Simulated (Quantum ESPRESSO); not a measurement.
# MnCO3: parallel and opposed starts

A self-consistent run ends on one state, which hangs on the start. Several orders of MnCO3 are started in Quantum ESPRESSO and their energies compared.

Calculated with Quantum ESPRESSO 7.5; PBEsol; plane waves with GBRV 1.5 PBEsol potentials, no spin-orbit coupling.

Report form: the programs' logs are mostly left out.

### 1. The structure

The structure is trigonal, space group R3c (No. 161). Conventional cell: a = 4.778 Å, b = 4.778 Å, c = 15.508 Å, α = 90.00°, β = 90.00°, γ = 120.00°. Nearest to Mn lie 6 O at 2.18 to 2.19 Å. C has 3 O at 1.29 Å nearest. Nearest to O lie 1 C at 1.29 Å and 2 Mn at 2.18 to 2.19 Å. Farther neighbours and most contacts between anions are not listed.

As a file:

```cif
data_structure
_symmetry_space_group_name_H-M 'R3c:H'
_symmetry_Int_Tables_number 161
_cell_length_a 4.7778
_cell_length_b 4.7778
_cell_length_c 15.5075
_cell_angle_alpha 90.000
_cell_angle_beta 90.000
_cell_angle_gamma 120.000
_cell_volume 306.57
loop_
_atom_site_label
_atom_site_type_symbol
_atom_site_symmetry_multiplicity
_atom_site_Wyckoff_symbol
_atom_site_fract_x
_atom_site_fract_y
_atom_site_fract_z
_atom_site_occupancy
Mn1 Mn 6 a 0.66667 0.33333 0.32321 1
C1 C 6 a 0.66667 0.33333 0.07365 1
O1 O 18 b 0.00081 0.27073 0.24023 1
```

The cell comes from Materials Project 2023-11-01, a database of computed structures, and need not be the stable phase.

### 2. Run 1, typed as ferro ++

The signs are those of the starting moments on the seeded atoms, the atoms that are given a moment.

Input file pw.in:

```
&CONTROL
  calculation = 'scf'
  prefix = 'pwscf'
  outdir = './tmp'
  pseudo_dir = './pseudo'
  disk_io = 'nowf'
/
&SYSTEM
  ibrav = 0
  celldm(1) = 8
  nat = 10
  ntyp = 3
  ecutwfc = 40
  ecutrho = 280
  nbnd = 55
  occupations = 'smearing'
  smearing = 'fd'
  degauss = 0.00367493
  nspin = 2
  starting_magnetization(1) = 0.3
  starting_magnetization(2) = 0
  starting_magnetization(3) = 0
/
&ELECTRONS
  conv_thr = 2d-08
  electron_maxstep = 150
  mixing_beta = 0.3
/
ATOMIC_SPECIES
Mn     54.9380 mn_pbesol_v1.5.uspp.F.UPF
C      12.0110 c_pbesol_v1.2.uspp.F.UPF
O      15.9990 o_pbesol_v1.2.uspp.F.UPF
CELL_PARAMETERS alat
   0.5642953246049    0.3257960575594    1.2210413062477
  -0.5642953246049    0.3257960575594    1.2210413062477
   0.0000000000000   -0.6515921151189    1.2210413062477
ATOMIC_POSITIONS crystal
Mn      0.9898762800    0.9898762800    0.9898762800
Mn      0.4898762800    0.4898762800    0.4898762800
C       0.7403212100    0.7403212100    0.7403212100
C       0.2403212100    0.2403212100    0.2403212100
O       0.2410439500    0.5101445800    0.9694996900
O       0.9694996900    0.2410439500    0.5101445800
O       0.5101445800    0.9694996900    0.2410439500
O       0.4694996900    0.0101445800    0.7410439500
O       0.0101445800    0.7410439500    0.4694996900
O       0.7410439500    0.4694996900    0.0101445800
K_POINTS automatic
6 6 6 0 0 0
```

The run is started by

```
OMP_NUM_THREADS=1 mpirun -n 4 pw.x -nk 4 -in pw.in > pw.out
```

The job ended after 79 s (4 MPI ranks of Arm Neoverse V2, shared host; peak memory 0.75 GiB; 5.2 min of CPU time).

Spin moment in the atom's sphere by atom:

| atom | spin moment in the atom's sphere (μB) |
| --- | --- |
| Mn1 | 4.19 |
| Mn2 | 4.19 |
| C3 | 0.02 |
| C4 | 0.02 |
| O5 | 0.05 |
| O6 | 0.05 |
| O7 | 0.05 |
| O8 | 0.05 |
| O9 | 0.05 |
| O10 | 0.05 |

Read from the output:

* smearing term TS: 5.52e-9 eV
* magnetization: 10 μB
* absolute magnetization: 10 μB
* final state: ferromagnetic

Spin density in the ac plane of the conventional cell at fractional y = 0.000, with atoms of Mn and C and O within 0.2 Å of it.

Values in e/Å³, 24 rows by 14 columns, each cell a mean:
```
5.1 2.2 0.4 0.1 0.0 0.0 0.0 0.0 0.0 0.0 0.0 0.2 1.1 4.0
0.4 0.2 0.1 0.0 0.0 0.1 0.0 0.0 0.0 0.0 0.0 0.0 0.1 0.3
0.0 0.0 0.0 0.0 0.0 0.1 0.0 0.0 0.0 0.0 0.0 0.0 0.0 0.0
0.0 0.0 0.0 0.0 0.0 0.0 0.0 0.0 0.0 0.0 0.0 0.0 0.0 0.0
0.0 0.0 0.0 0.0 0.0 0.0 0.0 0.0 0.0 0.0 0.0 0.0 0.0 0.0
0.0 0.0 0.0 0.0 0.0 0.0 0.0 0.0 0.0 0.0 0.1 0.0 0.0 0.0
0.0 0.0 0.0 0.0 0.0 0.0 0.0 0.0 0.0 0.1 0.1 0.0 0.0 0.0
0.0 0.0 0.0 0.0 0.0 0.0 0.0 0.0 0.0 0.0 0.0 0.0 0.0 0.0
0.0 0.0 0.0 0.0 0.0 0.0 0.0 0.0 0.0 0.0 0.0 0.0 0.0 0.0
0.0 0.0 0.0 0.0 0.0 0.0 0.0 0.0 0.0 0.0 0.0 0.0 0.0 0.0
0.2 0.1 0.0 0.0 0.0 0.1 0.0 0.0 0.0 0.0 0.0 0.0 0.1 0.2
3.7 1.6 0.3 0.1 0.0 0.0 0.0 0.0 0.0 0.0 0.0 0.2 0.8 2.9
5.1 2.2 0.4 0.1 0.0 0.0 0.0 0.0 0.0 0.0 0.0 0.2 1.1 4.0
0.4 0.2 0.1 0.0 0.0 0.0 0.0 0.0 0.1 0.0 0.0 0.0 0.1 0.3
0.0 0.0 0.0 0.0 0.0 0.0 0.0 0.0 0.1 0.1 0.0 0.0 0.0 0.0
0.0 0.0 0.0 0.0 0.0 0.0 0.0 0.0 0.0 0.0 0.0 0.0 0.0 0.0
0.0 0.0 0.0 0.0 0.0 0.0 0.0 0.0 0.0 0.0 0.0 0.0 0.0 0.0
0.0 0.0 0.0 0.0 0.1 0.0 0.0 0.0 0.0 0.0 0.0 0.0 0.0 0.0
0.0 0.0 0.0 0.1 0.1 0.0 0.0 0.0 0.0 0.0 0.0 0.0 0.0 0.0
0.0 0.0 0.0 0.0 0.0 0.0 0.0 0.0 0.0 0.0 0.0 0.0 0.0 0.0
0.0 0.0 0.0 0.0 0.0 0.0 0.0 0.0 0.0 0.0 0.0 0.0 0.0 0.0
0.0 0.0 0.0 0.0 0.0 0.0 0.0 0.0 0.0 0.0 0.0 0.0 0.0 0.0
0.2 0.1 0.0 0.0 0.0 0.0 0.0 0.0 0.1 0.1 0.0 0.0 0.1 0.2
3.7 1.6 0.4 0.1 0.0 0.0 0.0 0.0 0.0 0.0 0.0 0.1 0.8 2.9
```
Columns run along a (4.8 Å), rows up along c (15.5 Å), edges of the conventional cell, whose origin can differ from the input's. Atoms in or near the plane, at fractional coordinates: Mn at (0.00, 0.99), Mn at (0.00, 0.49), C at (0.00, 0.74), C at (0.00, 0.24), O at (0.27, 0.24), O at (0.73, 0.74).

Valence density in the ac plane of the conventional cell at fractional y = 0.000, with atoms of Mn and C and O within 0.2 Å of it. It is the smooth field of the valence electrons, not physical close to the nuclei.

Ten steps, logarithmic in the rise over the least value, from '0' (0 e/Å³) to '9' (13 e/Å³), each cell a mean:
```
98422211001269
43246753100123
00246763100000
00012321000000
11000000122211
44310001467655
44310002478755
22100001233322
00012221000000
00146753100000
22246763100112
98423321000269
98410001222369
43100024665324
00000125775310
00000012332100
11222110000011
45677520001234
45677631001245
22233210000112
00000011221000
00000024665210
22100025775322
98410002332269
```
Columns run along a (4.8 Å), rows up along c (15.5 Å), edges of the conventional cell, whose origin can differ from the input's. Atoms in or near the plane, at fractional coordinates: Mn at (0.00, 0.99), Mn at (0.00, 0.49), C at (0.00, 0.74), C at (0.00, 0.24), O at (0.27, 0.24), O at (0.73, 0.74).

### 3. Run 2, typed as antiferro +−

pw.in, as its differences from that of step 2:

```diff
@@ -11,6 +11,6 @@
   nat = 10
-  ntyp = 3
+  ntyp = 4
   ecutwfc = 40
   ecutrho = 280
-  nbnd = 55
+  nbnd = 50
   occupations = 'smearing'
@@ -20,4 +20,5 @@
   starting_magnetization(1) = 0.3
-  starting_magnetization(2) = 0
+  starting_magnetization(2) = -0.3
   starting_magnetization(3) = 0
+  starting_magnetization(4) = 0
 /
@@ -29,3 +30,4 @@
 ATOMIC_SPECIES
-Mn     54.9380 mn_pbesol_v1.5.uspp.F.UPF
+Mn1    54.9380 mn_pbesol_v1.5.uspp.F.UPF
+Mn2    54.9380 mn_pbesol_v1.5.uspp.F.UPF
 C      12.0110 c_pbesol_v1.2.uspp.F.UPF
@@ -37,4 +39,4 @@
 ATOMIC_POSITIONS crystal
-Mn      0.9898762800    0.9898762800    0.9898762800
-Mn      0.4898762800    0.4898762800    0.4898762800
+Mn1     0.9898762800    0.9898762800    0.9898762800
+Mn2     0.4898762800    0.4898762800    0.4898762800
 C       0.7403212100    0.7403212100    0.7403212100
```

The job ended after 85 s (4 MPI ranks; peak memory 0.72 GiB; 5.7 min of CPU time).

Spin moment in the atom's sphere by atom:

| atom | spin moment in the atom's sphere (μB) |
| --- | --- |
| Mn1 | 4.16 |
| Mn2 | -4.16 |
| C3 | 0.00 |
| C4 | 0.00 |
| O5 | 0.00 |
| O6 | 0.00 |
| O7 | 0.00 |
| O8 | 0.00 |
| O9 | 0.00 |
| O10 | 0.00 |

Numbers from this step:

```
smearing term TS       : 9.69e-11 eV
magnetization          : 0 μB
absolute magnetization : 9.503 μB
final state            : antiferromagnetic
```

Spin density in the ac plane of the conventional cell at fractional y = 0.000, with atoms of Mn and C and O within 0.2 Å of it.

Ten even steps from '_' (-5.0 e/Å³) to '@' (5.0 e/Å³), each cell a mean:
```
@@##++++++========++++++**%%
++++++++==========++++++++++
++++====++====++========++++
============================
++++======================++
++++++==================++++
==========++++++====++======
========++++++++++==========
==========++++++++++++======
==========++======++========
==========++++==============
..--======================::
__::====================--..
==============++++++========
================++++========
========++++++++++==========
==========++++++++++++======
======++====++++++++========
++++====================++++
++++====================++++
============================
++++================++==++++
++++++++++============++++++
%%**++++++++========++++++##
```
Columns run along a (4.8 Å), rows up along c (15.5 Å), edges of the conventional cell, whose origin can differ from the input's. Atoms in or near the plane, at fractional coordinates: Mn at (0.00, 0.99), Mn at (0.00, 0.49), C at (0.00, 0.74), C at (0.00, 0.24), O at (0.27, 0.24), O at (0.73, 0.74).

Valence density in the ac plane of the conventional cell at fractional y = 0.000, with atoms of Mn and C and O within 0.2 Å of it. It is the smooth field of the valence electrons, not physical close to the nuclei.

Ten steps, logarithmic in the rise over the least value, from '_' (0 e/Å³) to '@' (13 e/Å³), each cell a mean:
```
@@%%==::::::....____..::**@@
==--::==**##++--..____..::--
____::==**##**--..__________
______..::--::..____________
....____________..::::::....
====--..______..==**##**++++
====--..______::==##%%##++++
::::..________..::------::::
______..::::::..____________
____..==**##++--..__________
::::::==**##**--..____....::
@@%%==::----::..______::**@@
@@%%==..______..::::::--**@@
==--..______::==****++--::==
__________..::++####++--..__
____________..::----::..____
....::::::....__________....
==++**####++::______..::--==
==++**####**--..____..::==++
::::::----::..________....::
____________....::::..______
____________::==****++::..__
::::..______::++####++--::::
@@%%==..______::----::::**@@
```
Columns run along a (4.8 Å), rows up along c (15.5 Å), edges of the conventional cell, whose origin can differ from the input's. Atoms in or near the plane, at fractional coordinates: Mn at (0.00, 0.99), Mn at (0.00, 0.49), C at (0.00, 0.74), C at (0.00, 0.24), O at (0.27, 0.24), O at (0.73, 0.74).

### 4. Ranking

An order is kept where moments of 0.15 μB or more survive with the typed signs; meshes match where a doubled cell samples the same k points as the first cell.

Orders:

| start | final state | typed order kept | energy over the lowest (meV a seeded atom) | largest site moment (μB) | net moment (μB a cell of the first run) | mesh matched | CPU time (s) |
| --- | --- | --- | --- | --- | --- | --- | --- |
| ferro ++ | ferromagnetic | yes | 43.1 | 4.188 | 10 | yes | 314.5 |
| antiferro +- | antiferromagnetic | yes | 0 | 4.155 | 0 | yes | 340.6 |

### 5. The lowest state again, with its states saved

pw.in, as its differences from that of step 3:

```diff
@@ -5,3 +5,3 @@
   pseudo_dir = './pseudo'
-  disk_io = 'nowf'
+  disk_io = 'low'
 /
@@ -14,3 +14,3 @@
   ecutrho = 280
-  nbnd = 50
+  nbnd = 54
   occupations = 'smearing'
```

Wall time 82 s (4 MPI ranks); peak memory 0.73 GiB.

This step gave:

* smearing term TS: 8.97e-11 eV
* magnetization: 0 μB
* absolute magnetization: 9.503 μB
* final state: antiferromagnetic
* largest moment: 4.155 μB

### 6. Another way to count moments

projwfc.x projects the saved states on orthogonalised atomic orbitals of the pseudopotential files.

The job ended after 3 s (4 MPI ranks; peak memory 0.32 GiB; 13 s of CPU time).

| atom | moment in the sphere (μB) | Löwdin moment (μB) | Löwdin charge (e) |
| --- | --- | --- | --- |
| Mn1 | 4.155 | 4.696 | 14.510 |
| Mn2 | -4.155 | -4.696 | 14.510 |
| C3 | 0.000 | 0.000 | 3.295 |
| C4 | 0.000 | 0.000 | 3.295 |
| O5 | 0.000 | 0.000 | 6.345 |
| O6 | 0.000 | 0.000 | 6.345 |
| O7 | 0.000 | 0.000 | 6.345 |
| O8 | 0.000 | 0.000 | 6.345 |
| O9 | 0.000 | 0.000 | 6.345 |
| O10 | 0.000 | 0.000 | 6.345 |

### 7. Results

```yaml
lowest_state_found: antiferromagnetic (from antiferro +-)
largest_site_moment: 4.16 μB
next_state_with_moments: ferromagnetic, 43.1 meV a seeded atom higher
```

The largest moment reads 4.16 μB in the sphere and 4.70 μB by Löwdin projection; a site moment hangs on how space is shared out. Only these 2 starts were compared; other wavevectors, canted and longer-period orders were not. No Hubbard term acts here. In such compounds local and semilocal functionals without one often delocalise the d electrons, and can shrink or lose moments and miss the size, sign and order of the couplings.

[Logs and program files are shortened in this print: banners, set-up blocks, solver, clock and traceback lines can be left out without a mark of their own.]

[Logs are printed without paths, hosts, clocks, repeated set-up lines and the standing remarks that a program may print on its own settings, such as how far it seeks lower states.]

[Hosts, paths, dates, database ids (printed as entryN), source tags and the programs' standing remarks are cut or masked in the printed files.]

[Where a cell is said to come from a database of computed structures, the database is the Materials Project.]
